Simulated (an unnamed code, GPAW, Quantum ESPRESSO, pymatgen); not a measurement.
## GePt: a ladder of relaxations against experiment

A determination of GePt (Acta Crystallographica B (24,1968-38,1982) 29 1991 1973; from the Crystallography Open Database) has the symmetry Pnma by its coordinates and, in the standard setting, a = 5.7190 Å, b = 3.6970 Å, c = 6.0840 Å; the temperature isn't stated. Of 1 other database entry left by a screen for date, conditions and known doubts (one for each paper, copies merged, outliers from papers on other subjects dropped), 1 agrees within 0.3 % on the edges; its volume differs by +0.4 %. The paper may order the axes otherwise. The calculations give a static lattice, without the thermal and zero-point expansion that the measured cell holds, so a cell somewhat smaller than measured can be the better one. The base settings aren't converged: a denser mesh moves the PBE edges by up to 0.22 %. How near does each level of theory come, and at what cost?

Calculated with the unnamed code; plane-wave DFT, scalar-relativistic, without spin-orbit coupling; levels PBE, PBEsol, RPBE, r2SCAN, PBE-D3(BJ), PBE-D4 and r2SCAN+rVV10, program as each step says.

**1. The starting structure**

Symmetry: Pnma, No. 62, orthorhombic system. The conventional cell has a = 5.719 Å, b = 3.697 Å, c = 6.084 Å, α = 90.00°, β = 90.00°, γ = 90.00°. Ge has 6 Pt at 2.48 to 2.65 Å nearest. Nearest to Pt lie 6 Ge at 2.48 to 2.65 Å. Farther neighbours are not listed.

Coordinates:

```cif
data_structure
_symmetry_space_group_name_H-M 'P 1'
_symmetry_Int_Tables_number 1
_cell_length_a 5.7190
_cell_length_b 3.6970
_cell_length_c 6.0840
_cell_angle_alpha 90.000
_cell_angle_beta 90.000
_cell_angle_gamma 90.000
_cell_volume 128.63
loop_
_atom_site_label
_atom_site_type_symbol
_atom_site_fract_x
_atom_site_fract_y
_atom_site_fract_z
_atom_site_occupancy
Ge1 Ge 0.18500 0.25000 0.59000 1
Ge2 Ge 0.31500 0.75000 0.09000 1
Ge3 Ge 0.68500 0.25000 0.91000 1
Ge4 Ge 0.81500 0.75000 0.41000 1
Pt5 Pt 0.99950 0.25000 0.19080 1
Pt6 Pt 0.50050 0.75000 0.69080 1
Pt7 Pt 0.49950 0.25000 0.30920 1
Pt8 Pt 0.00050 0.75000 0.80920 1
```

**2. PBE, the base run**

PBE is the base level; it sets the cell against which the other runs are read. The cutoff is 420 eV.

input.yaml reads:

```yaml
crystal:
  lattice:
    - [5.719, 0.0, 0.0]
    - [0.0, 3.697, 0.0]
    - [0.0, 0.0, 6.084]
  atoms:
    - { symbol: Ge, position: [0.185, 0.25, 0.59] }
    - { symbol: Ge, position: [0.315, 0.75, 0.09] }
    - { symbol: Ge, position: [0.685, 0.25, 0.91] }
    - { symbol: Ge, position: [0.815, 0.75, 0.41] }
    - { symbol: Pt, position: [0.9995, 0.25, 0.1908] }
    - { symbol: Pt, position: [0.5005, 0.75, 0.6908] }
    - { symbol: Pt, position: [0.4995, 0.25, 0.3092] }
    - { symbol: Pt, position: [0.0005, 0.75, 0.8092] }
kpoints:
  mp_grid: { grid: [6, 9, 6] }
scf:
  occupations: { method: fermi_dirac, width: 0.05 }
hamiltonian:
  xc: pbe
  pseudopotentials: { kind: paw, paw: { folder: soft_1 } }
relax:
  f_tol: 0.01
  max_steps: 60
  cell: { stress_tol: 0.02 }
output:
  forces: true
  stress: true
  write_density: true
  write_potential: true
  elf: true
  volumetric_format: npy
```

Launch:

```sh
$ dft run input.yaml --threads 4 --pin off --max-ram 16384MiB --backend cpu --events-out ev --progress --plain --runs-dir out
```

Numbers of over 12 decimals in the logs are rounded to 6 here.

What it wrote:

```text
Engine: dft, aarch64-unknown-linux-gnu
Pseudopotentials: kind: paw
Pseudopotential: Ge, paw, valence charge 14, recommended cutoff 420 eV (normal), soft_1/Ge.paw
Pseudopotential: Pt, paw, valence charge 18, recommended cutoff 420 eV (normal), soft_1/Pt.paw
Functional definition: PBE
  parameter kappa = 0.804
  parameter beta = 0.066725
  exchange = pbe_x(kappa = kappa, mu = beta*pi^2/3)
  correlation = pbe_c(beta = beta)
Crystal: 8 atoms, lattice volume = 128.635 Å³
Basis set: ecut = 420 eV, 2527 PW (Γ), exchange–correlation on 80×50×90 points (8 copies of the dense FFT grid, shifted against one another)
Bands: 77, of which v1, the nominal top of the filled ones, is band 64 counted from 1 (63 counted from 0)
Symmetry: 8 space group operations
Space group: Pnma (ITA 62), of the structure as read, at distance tolerance 5.0e-5 Å
k-points: 80 of 324
Non-local potential: Ge, projectors of the file, l = 0: 2, l = 1: 2, l = 2: 3, l = 3: 1
Non-local potential: Pt, projectors of the file, l = 0: 3, l = 1: 2, l = 2: 2, l = 3: 1
PAW form: soft (Blöchl's): semilocal exchange-correlation on the pseudo side does not see the compensation charge
PAW one-centre angular grid: Ge, 590 points (default); XC on 64 Gauss nodes
PAW one-centre angular grid: Pt, 590 points (default); XC on 64 Gauss nodes
Initial density: superposition of atomic densities (chi_scale 0.1, normalization cell, long waves kept (reshape's long-wave potential 0.00 eV rms))
Initial wavefunctions: pseudopotential atomic-orbital guess
Functional: x = pbe(κ = 0.804, μ = 0.219515), c = pbe(β = 0.066725)
SCF iter   1: F=—  HF=-67286.227507 eV  |F-HF|=—  |Δ(HF+E_count)|=         —  Δρ=1.03e-1  dr2=1.80e1  ethr=3.10e-3  ⟨swp⟩=5.7  Hψ=20131  notcnv=0  defer=47
preconditioner: auto → Kerker (q_TF=auto, 2.726 Å⁻¹)  [metal: Δε(μ)=0.066 eV  Ē_g=17.683 eV  σ=0.050 eV  W_gap=0.32  n_scr=42 (ndim 8)  ℏωp=32.1 eV  f_vac=0.000  D(μ)=2.36/eV (n_scr^D=10)]
SCF iter   2: F=—  HF=-67283.360718 eV  |F-HF|=—  |Δ(HF+E_count)|=    2.87e0  Δρ=5.25e-2  dr2=4.80e0  ethr=3.10e-3  ⟨swp⟩=2.0  Hψ=9356  notcnv=0  defer=313
SCF iter   3: F=—  HF=-67282.398565 eV  |F-HF|=—  |Δ(HF+E_count)|=   9.62e-1  Δρ=8.72e-3  dr2=1.09e-1  ethr=3.10e-3  ⟨swp⟩=2.0  Hψ=8422  notcnv=0  defer=313
SCF iter   4: F=—  HF=-67282.381402 eV  |F-HF|=—  |Δ(HF+E_count)|=   1.72e-2  Δρ=2.72e-3  dr2=9.52e-3  ethr=8.48e-5  ⟨swp⟩=2.0  Hψ=11635  notcnv=0  defer=369
SCF iter   5: F=—  HF=-67282.371194 eV  |F-HF|=—  |Δ(HF+E_count)|=   1.02e-2  Δρ=1.03e-3  dr2=1.94e-3  ethr=7.44e-6  ⟨swp⟩=2.1  Hψ=8860  notcnv=0  defer=369
SCF iter   6: F=—  HF=-67282.371040 eV  |F-HF|=—  |Δ(HF+E_count)|=   1.54e-4  Δρ=2.59e-4  dr2=1.18e-4  ethr=1.51e-6  ⟨swp⟩=2.0  Hψ=8027  notcnv=0  defer=369
SCF iter   7: F=—  HF=-67282.371019 eV  |F-HF|=—  |Δ(HF+E_count)|=   2.09e-5  Δρ=6.14e-5  dr2=4.88e-6  ethr=9.25e-8  ⟨swp⟩=3.0  Hψ=10908  notcnv=0  defer=369
SCF iter   8: F=—  HF=-67282.370991 eV  |F-HF|=—  |Δ(HF+E_count)|=   2.80e-5  Δρ=1.47e-5  dr2=3.60e-7  ethr=3.81e-9  ⟨swp⟩=2.0  Hψ=8012  notcnv=0  defer=369
SCF iter   9: F=-67282.370991 eV  HF=-67282.370991 eV  |F-HF|=8.00e-10  |Δ(HF+E_count)|=   1.00e-7  Δρ=4.01e-6  dr2=2.19e-8  ethr=7.81e-11  ⟨swp⟩=7.7  Hψ=33589  notcnv=0
SCF 1 converged in 9 iterations: F = -67282.370991 eV  dr2 = 2.19e-8
  greatest PAW one-centre occupation: 1.000 electrons in one spin orbital (limit 2), on the Pt atom at site 7 (counted from 0), in its partial waves of l = 0
relax step   1: F+E_penalty+E_count = -67282.37099113 eV  Δ(F+E_penalty+E_count) = +0.000e0 eV  max|allowed force component| = 8.040e-2 eV/Å  Δτ_max = 0.0000 Å  P = +8.337 GPa  Ω = 128.635 Å³  (9 SCF iters, dr2 threshold 1.00e-7 eV, accepted)
[... from here on, the SCF cycles and remarks between the steps are left out ...]
relax step   2: F+E_penalty+E_count = -67282.44398049 eV  Δ(F+E_penalty+E_count) = -7.299e-2 eV  max|allowed force component| = 8.850e-2 eV/Å  Δτ_max = 0.0482 Å  P = -4.462 GPa  Ω = 140.022 Å³  energy of the carried Pulay correction = -5.626e-3 eV  (7 SCF iters, dr2 threshold 8.00e-7 eV, accepted)
relax step   3: F+E_penalty+E_count = -67282.52395704 eV  Δ(F+E_penalty+E_count) = -7.998e-2 eV  max|allowed force component| = 3.285e-2 eV/Å  Δτ_max = 0.0259 Å  P = -0.482 GPa  Ω = 135.625 Å³  energy of the carried Pulay correction = -3.511e-3 eV  (6 SCF iters, dr2 threshold 8.00e-7 eV, accepted)
relax step   4: F+E_penalty+E_count = -67282.52557217 eV  Δ(F+E_penalty+E_count) = -1.615e-3 eV  max|allowed force component| = 1.304e-2 eV/Å  Δτ_max = 0.0061 Å  P = +0.086 GPa  Ω = 135.019 Å³  energy of the carried Pulay correction = -3.214e-3 eV  (6 SCF iters, dr2 threshold 7.20e-7 eV, accepted)
relax step   5: F+E_penalty+E_count = -67282.52563248 eV  Δ(F+E_penalty+E_count) = -6.030e-5 eV  max|allowed force component| = 9.242e-3 eV/Å  Δτ_max = 0.0041 Å  P = +0.005 GPa  Ω = 135.057 Å³  energy of the carried Pulay correction = -3.232e-3 eV  (6 SCF iters, dr2 threshold 2.79e-8 eV, accepted)
relax step   6: F+E_penalty+E_count = -67282.52861674 eV  Δ(F+E_penalty+E_count) = -2.984e-3 eV  max|allowed force component| = 9.161e-3 eV/Å  Δτ_max = 0.0000 Å  P = -0.008 GPa  Ω = 135.057 Å³  stress off target by 3.08e-2 GPa  SCF on the basis re-selected at this cell (its energy is not comparable with the rows above)  (8 SCF iters)
relax step   7: F+E_penalty+E_count = -67282.52864680 eV  Δ(F+E_penalty+E_count) = -3.005e-5 eV  max|allowed force component| = 3.619e-4 eV/Å  Δτ_max = 0.0015 Å  P = -0.001 GPa  Ω = 135.056 Å³  energy of the carried Pulay correction = +3.583e-7 eV  (6 SCF iters, dr2 threshold 2.38e-9 eV, accepted)
relax step   8: F+E_penalty+E_count = -67282.52864859 eV  Δ(F+E_penalty+E_count) = -1.798e-6 eV  max|allowed force component| = 3.600e-4 eV/Å  Δτ_max = 0.0000 Å  P = -0.001 GPa  Ω = 135.056 Å³  stress off target by 3.60e-3 GPa  SCF on the basis re-selected at this cell (its energy is not comparable with the rows above)  (8 SCF iters)
basis re-selected at this cell: Δ(F+E_penalty+E_count) = -1.798e-6 eV, ΔP = -0.000 GPa vs the last step (what re-selecting the basis moved, of the pressure what is left beyond the Pulay correction that the steps carried, after the strain that the cell walked since its last selection, with what the two solves' SCF thresholds leave and, on support functions, any second-order correction that the steps lacked; it is no m [...]
SCF converged after 8 iterations
Free energy (F): -67282.528649 eV
Harris-Foulkes:  -67282.528649 eV  (|F-HF|=1.46e-11)
Internal energy: -67282.511747 eV  (E = F + TS)
E sigma→0 (E₀):  -67282.520198 eV
Entropy (-TS):   -0.016901 eV (-2.113 meV/atom)
Fermi energy:    16.884112 eV
--- Per-component energies (eV) ---
  E_band       = -1175.323222
  E_kinetic    = 2760.882049
  E_local      = -14368.188421  (includes V_loc(G=0)·N_el)
  E_nonlocal   = 1685.994573
  E_hartree    = 6267.062941
  E_xc         = -1217.565648
  E_vxc        = -1348.381087  (∫ρ·V_xc dr)
  E_paw        = -45991.161545  (= ΣΔE_a)
  E_vpaw       = -2439.760759  (= ΣTr[D̂ρ^β])
  E_aug_tail   = 0.004538  (compensation charges beyond the density's cutoff)
  E_ewald      = -16419.540234
  E_smearing   = -0.016901  (= −TS)
  E_closure    = -0.000000  (closes the sum)
  Σ components = -67282.528649   (vs F -67282.528649, Δ=0.00e0)
--- Forces (eV/Å), atoms counted from 1 ---
  atom   1  Ge     0.00036002    -0.00000000    -0.00014132
  atom   2  Ge    -0.00036002    -0.00000000    -0.00014132
  atom   3  Ge     0.00036002    -0.00000000     0.00014132
  atom   4  Ge    -0.00036002     0.00000000     0.00014132
  atom   5  Pt    -0.00035603     0.00000000    -0.00024420
  atom   6  Pt     0.00035603     0.00000000    -0.00024420
  atom   7  Pt    -0.00035603     0.00000000     0.00024420
  atom   8  Pt     0.00035603     0.00000000     0.00024420
  max |Σ_I F_I| component: 8.67e-18 eV/Å
--- Stress (GPa, compression-positive) ---
       -0.001979       0.000000       0.000000
        0.000000       0.001149       0.000000
        0.000000       0.000000      -0.003605
  P = ⅓ Tr σ = -0.0015 GPa (-0.015 kbar)
--- Band table (eV; the first three rows and the last of 80) ---
  k-point 0: bands = [... 60 lower, 14.5293, 15.5144, 15.5920, 15.9877, 17.5406, 17.6726, 19.8597, 20.0901, ... 9 higher]
  k-point 1: bands = [... 60 lower, 15.0376, 15.2957, 16.0256, 16.0811, 17.7957, 17.7993, 19.5936, 19.6297, ... 9 higher]
  k-point 2: bands = [... 60 lower, 14.7590, 15.3390, 16.2765, 16.9931, 17.7883, 18.1538, 18.9105, 19.0758, ... 9 higher]
  k-point 79: bands = [... 60 lower, 14.5848, 14.5848, 14.6803, 14.6803, 18.8116, 18.8116, 19.4363, 19.4363, ... 9 higher]
--- Relaxed structure (6 steps of the walk, 6 accepted, 2 SCFs on fresh bases) ---
  F+E_penalty+E_count = -67282.52864859 eV   max|allowed force component| = 3.600e-4 eV/Å   (the final SCF, on the basis selected at the relaxed cell)
  cell:  # Å, volume = 135.0561 Å³
    - [5.824229, 0.0, 0.0]
    - [0.0, 3.749040, 0.0]
    - [0.0, 0.0, 6.185225]
  atoms:
    - { symbol: Ge, position: [0.186701, 0.25, 0.588025] }
    - { symbol: Ge, position: [0.313299, 0.750000, 0.088025] }
    - { symbol: Ge, position: [0.686701, 0.25, 0.911975] }
    - { symbol: Ge, position: [0.813299, 0.750000, 0.411975] }
    - { symbol: Pt, position: [0.997857, 0.25, 0.192715] }
    - { symbol: Pt, position: [0.502143, 0.750000, 0.692715] }
    - { symbol: Pt, position: [0.497857, 0.25, 0.307285] }
    - { symbol: Pt, position: [0.00214343, 0.750000, 0.807285] }
```

The job ended after 2.1 min (4 threads of Arm Neoverse V1, shared host; peak memory 1 GiB).

Relaxation path:

| step | energy less that of the first step (eV) | largest force component (eV/Å) | pressure (GPa) | volume (Å³) |
| --- | --- | --- | --- | --- |
| 1 | 0.0000 | 0.0804 | 8.34 | 128.63 |
| 2 | -0.0730 | 0.0885 | -4.46 | 140.02 |
| 3 | -0.1530 | 0.0329 | -0.48 | 135.62 |
| 4 | -0.1546 | 0.0130 | 0.09 | 135.02 |
| 5 | -0.1546 | 0.0092 | 0.00 | 135.06 |
| 6* | -0.1576 | 0.0092 | -0.01 | 135.06 |
| 7 | -0.1577 | 0.0004 | 0.00 | 135.06 |
| 8* | -0.1577 | 0.0004 | 0.00 | 135.06 |

Relaxation steps marked * repeat the geometry before them on a plane-wave basis chosen anew for their cell, so energy and pressure can jump there.

Forces are held to the 8 operations that the run works with; a distortion that breaks them can't arise in this run.

| conventional cell, symmetrised | before | after | change |
| --- | --- | --- | --- |
| a (Å) | 5.719 | 5.824 | +1.8 % |
| b (Å) | 3.697 | 3.749 | +1.4 % |
| c (Å) | 6.084 | 6.185 | +1.7 % |
| volume (Å³/atom) | 16.08 | 16.88 | +5.0 % |

The atoms that moved most (Å, as changes of fractional coordinates times the final cell):

| atom | dx | dy | dz | length |
| --- | --- | --- | --- | --- |
| Ge1 | 0.010 | 0.000 | -0.012 | 0.016 |
| Ge2 | -0.010 | 0.000 | -0.012 | 0.016 |
| Ge4 | -0.010 | 0.000 | 0.012 | 0.016 |
| Ge3 | 0.010 | 0.000 | 0.012 | 0.016 |
| Pt7 | -0.010 | 0.000 | -0.012 | 0.015 |
| Pt6 | 0.010 | 0.000 | 0.012 | 0.015 |
| Pt8 | 0.010 | 0.000 | -0.012 | 0.015 |
| Pt5 | -0.010 | 0.000 | 0.012 | 0.015 |

Final coordinates:

```cif
data_structure
_symmetry_space_group_name_H-M 'P 1'
_symmetry_Int_Tables_number 1
_cell_length_a 5.8242
_cell_length_b 3.7490
_cell_length_c 6.1852
_cell_angle_alpha 90.000
_cell_angle_beta 90.000
_cell_angle_gamma 90.000
_cell_volume 135.06
loop_
_atom_site_label
_atom_site_type_symbol
_atom_site_fract_x
_atom_site_fract_y
_atom_site_fract_z
_atom_site_occupancy
Ge1 Ge 0.18670 0.25000 0.58803 1
Ge2 Ge 0.31330 0.75000 0.08803 1
Ge3 Ge 0.68670 0.25000 0.91197 1
Ge4 Ge 0.81330 0.75000 0.41197 1
Pt5 Pt 0.99786 0.25000 0.19272 1
Pt6 Pt 0.50214 0.75000 0.69272 1
Pt7 Pt 0.49786 0.25000 0.30728 1
Pt8 Pt 0.00214 0.75000 0.80728 1
```

Conventional cell: a = 5.8242 Å (+1.84 %), b = 3.7490 Å (+1.41 %), c = 6.1852 Å (+1.66 %); volume 16.882 Å³ an atom.

PBE: volume error +5.0 %.

ELF in the ac plane at fractional y = 0.250, with atoms of Ge and Pt within 0.2 Å of it. It is the smooth field of the valence electrons, not physical close to the nuclei.

Values, 16 rows by 16 columns, each cell a mean:
```
0.20 0.18 0.14 0.08 0.04 0.04 0.08 0.23 0.39 0.34 0.20 0.22 0.25 0.42 0.41 0.27
0.15 0.12 0.10 0.06 0.04 0.03 0.08 0.25 0.41 0.34 0.22 0.32 0.23 0.39 0.38 0.24
0.15 0.18 0.20 0.17 0.12 0.08 0.10 0.23 0.41 0.43 0.31 0.27 0.34 0.37 0.30 0.18
0.25 0.35 0.39 0.36 0.30 0.22 0.16 0.18 0.31 0.42 0.42 0.39 0.36 0.29 0.20 0.17
0.38 0.44 0.40 0.36 0.37 0.34 0.26 0.17 0.18 0.25 0.29 0.27 0.21 0.14 0.13 0.21
0.42 0.38 0.23 0.22 0.27 0.38 0.35 0.21 0.14 0.13 0.13 0.10 0.06 0.05 0.09 0.25
0.40 0.32 0.23 0.35 0.22 0.40 0.40 0.26 0.17 0.14 0.11 0.06 0.03 0.03 0.08 0.24
0.39 0.38 0.25 0.22 0.33 0.45 0.39 0.26 0.24 0.23 0.20 0.13 0.07 0.06 0.10 0.24
0.40 0.45 0.42 0.41 0.45 0.43 0.34 0.36 0.42 0.38 0.30 0.23 0.15 0.13 0.18 0.28
0.36 0.40 0.42 0.42 0.40 0.36 0.43 0.53 0.58 0.55 0.40 0.27 0.21 0.22 0.27 0.32
0.44 0.36 0.28 0.28 0.29 0.34 0.52 0.58 0.59 0.57 0.44 0.26 0.23 0.25 0.34 0.45
0.57 0.51 0.33 0.23 0.24 0.32 0.53 0.59 0.58 0.56 0.39 0.24 0.23 0.29 0.49 0.58
0.59 0.57 0.43 0.25 0.23 0.27 0.42 0.54 0.53 0.44 0.28 0.24 0.26 0.34 0.54 0.59
0.58 0.57 0.43 0.27 0.23 0.24 0.29 0.35 0.37 0.34 0.34 0.36 0.34 0.34 0.49 0.56
0.53 0.48 0.35 0.26 0.19 0.18 0.23 0.30 0.39 0.45 0.46 0.45 0.45 0.39 0.37 0.46
0.29 0.29 0.26 0.18 0.11 0.09 0.13 0.25 0.40 0.42 0.35 0.33 0.41 0.46 0.35 0.27
```
Columns run along a (5.8 Å), rows up along c (6.2 Å). Atoms in or near the plane, at fractional coordinates: Ge at (0.19, 0.59), Ge at (0.69, 0.91), Pt at (0.00, 0.19), Pt at (0.50, 0.31).

Valence density in the ac plane at fractional y = 0.250, with atoms of Ge and Pt within 0.2 Å of it. It is the smooth field of the valence electrons, not physical close to the nuclei.

Ten steps, logarithmic in the rise over the least value, from '_' (0 e/Å³) to '@' (31 e/Å³), each cell a mean:
```
________________..--%%@@**::..__
________________..==%%@@##::..__
________________..::++**--..____
__......__________........______
....----::..____________________
..--##%%++::..__________________
..==@@@@##::..__________________
..::**##==::........____________
....::::::..::----::..__________
..........::==****++--..____....
==--......::++####**==......::==
**++--....::++####**==....::==**
##**==......--++++==::....::++##
##**--..__....::::::......::++##
++==::..______............::--==
::..____________..::--==::....::
```
Columns run along a (5.8 Å), rows up along c (6.2 Å). Atoms in or near the plane, at fractional coordinates: Ge at (0.19, 0.59), Ge at (0.69, 0.91), Pt at (0.00, 0.19), Pt at (0.50, 0.31).

**3. PBEsol**

PBEsol was built with lattice constants of solids in mind.

Edit input.yaml of step 2 so:

```diff
@@ -19,4 +19,4 @@
 hamiltonian:
-  xc: pbe
-  pseudopotentials: { kind: paw, paw: { folder: soft_1 } }
+  xc: pbesol
+  pseudopotentials: { kind: paw, paw: { folder: soft_1 }, xc_functional: pbe }
 relax:
@@ -28,5 +28 @@
   stress: true
-  write_density: true
-  write_potential: true
-  elf: true
-  volumetric_format: npy
```

What it wrote:

```text
[...]
Crystal: 8 atoms, lattice volume = 128.635 Å³
Basis set: ecut = 420 eV, 2527 PW (Γ), exchange–correlation on 80×50×90 points (8 copies of the dense FFT grid, shifted against one another)
Bands: 77, of which v1, the nominal top of the filled ones, is band 64 counted from 1 (63 counted from 0)
Symmetry: 8 space group operations
[...]
k-points: 80 of 324
[...]
atoms:
    - { symbol: Ge, position: [0.185054, 0.250000, 0.588440] }
    - { symbol: Ge, position: [0.314946, 0.750000, 0.088440] }
    - { symbol: Ge, position: [0.685054, 0.250000, 0.911560] }
    - { symbol: Ge, position: [0.814946, 0.750000, 0.411560] }
    - { symbol: Pt, position: [1.000319, 0.250000, 0.191097] }
    - { symbol: Pt, position: [0.499681, 0.750000, 0.691097] }
    - { symbol: Pt, position: [0.500319, 0.250000, 0.308903] }
    - { symbol: Pt, position: [-0.000318738, 0.750000, 0.808903] }
[key lines of the parts left out:]
SCF converged after 6 iterations
Free energy (F): -66559.609724 eV
Fermi energy:    17.723136 eV
P = ⅓ Tr σ = 0.0096 GPa (0.096 kbar)
```

Elapsed: 70 s, on 4 threads; peak memory 0.98 GiB; 4.5 min of CPU time.

The PAW files were generated with PBE; the program regenerates their frozen core and local potential for this functional.

Conventional cell: a = 5.7348 Å (+0.28 %), b = 3.7055 Å (+0.23 %), c = 6.0914 Å (+0.12 %); volume 16.180 Å³ an atom.

PBEsol: volume error +0.6 %, against +5.0 % for PBE; the edges move by 1.53 % at most.

**4. RPBE**

RPBE strengthens the exchange enhancement, which loosens bonds further than PBE does.

Edit input.yaml of step 3 so:

```diff
@@ -19,4 +19,4 @@
 hamiltonian:
-  xc: pbesol
-  pseudopotentials: { kind: paw, paw: { folder: soft_1 }, xc_functional: pbe }
+  xc: rpbe
+  pseudopotentials: { kind: paw, paw: { folder: soft_1 } }
 relax:
```

What it wrote:

```text
[...]
Crystal: 8 atoms, lattice volume = 128.635 Å³
Basis set: ecut = 420 eV, 2527 PW (Γ), exchange–correlation on 80×50×90 points (8 copies of the dense FFT grid, shifted against one another)
Bands: 77, of which v1, the nominal top of the filled ones, is band 64 counted from 1 (63 counted from 0)
Symmetry: 8 space group operations
[...]
k-points: 80 of 324
[...]
- [0.0, 0.0, 6.231050]
  atoms:
    - { symbol: Ge, position: [0.187182, 0.25, 0.587799] }
    - { symbol: Ge, position: [0.312818, 0.75, 0.087799] }
    - { symbol: Ge, position: [0.687182, 0.25, 0.912201] }
    - { symbol: Ge, position: [0.812818, 0.75, 0.412201] }
    - { symbol: Pt, position: [0.996606, 0.25, 0.193300] }
    - { symbol: Pt, position: [0.503394, 0.75, 0.693300] }
    - { symbol: Pt, position: [0.496606, 0.25, 0.306700] }
    - { symbol: Pt, position: [0.00339389, 0.75, 0.806700] }
[key lines of the parts left out:]
SCF converged after 9 iterations
Free energy (F): -67360.661038 eV
Fermi energy:    16.537555 eV
P = ⅓ Tr σ = -0.0148 GPa (-0.148 kbar)
```

The job ended after 90 s (4 threads; peak memory 1 GiB).

Conventional cell: a = 5.8634 Å (+2.52 %), b = 3.7714 Å (+2.01 %), c = 6.2310 Å (+2.42 %); volume 17.223 Å³ an atom.

RPBE: volume error +7.1 %, against +5.0 % for PBE; the edges move by 0.74 % at most.

[end of part 1 of 2]

[Logs are printed without paths, hosts, clocks, repeated set-up lines and the standing remarks that a program may print on its own settings, such as how far it seeks lower states.]

[Hosts, paths, dates, database ids (printed as entryN), source tags and the programs' standing remarks are cut or masked in the printed files.]

[Quantum ESPRESSO's closing line is left out.]

[This study's Quantum ESPRESSO runs used version 7.5.]
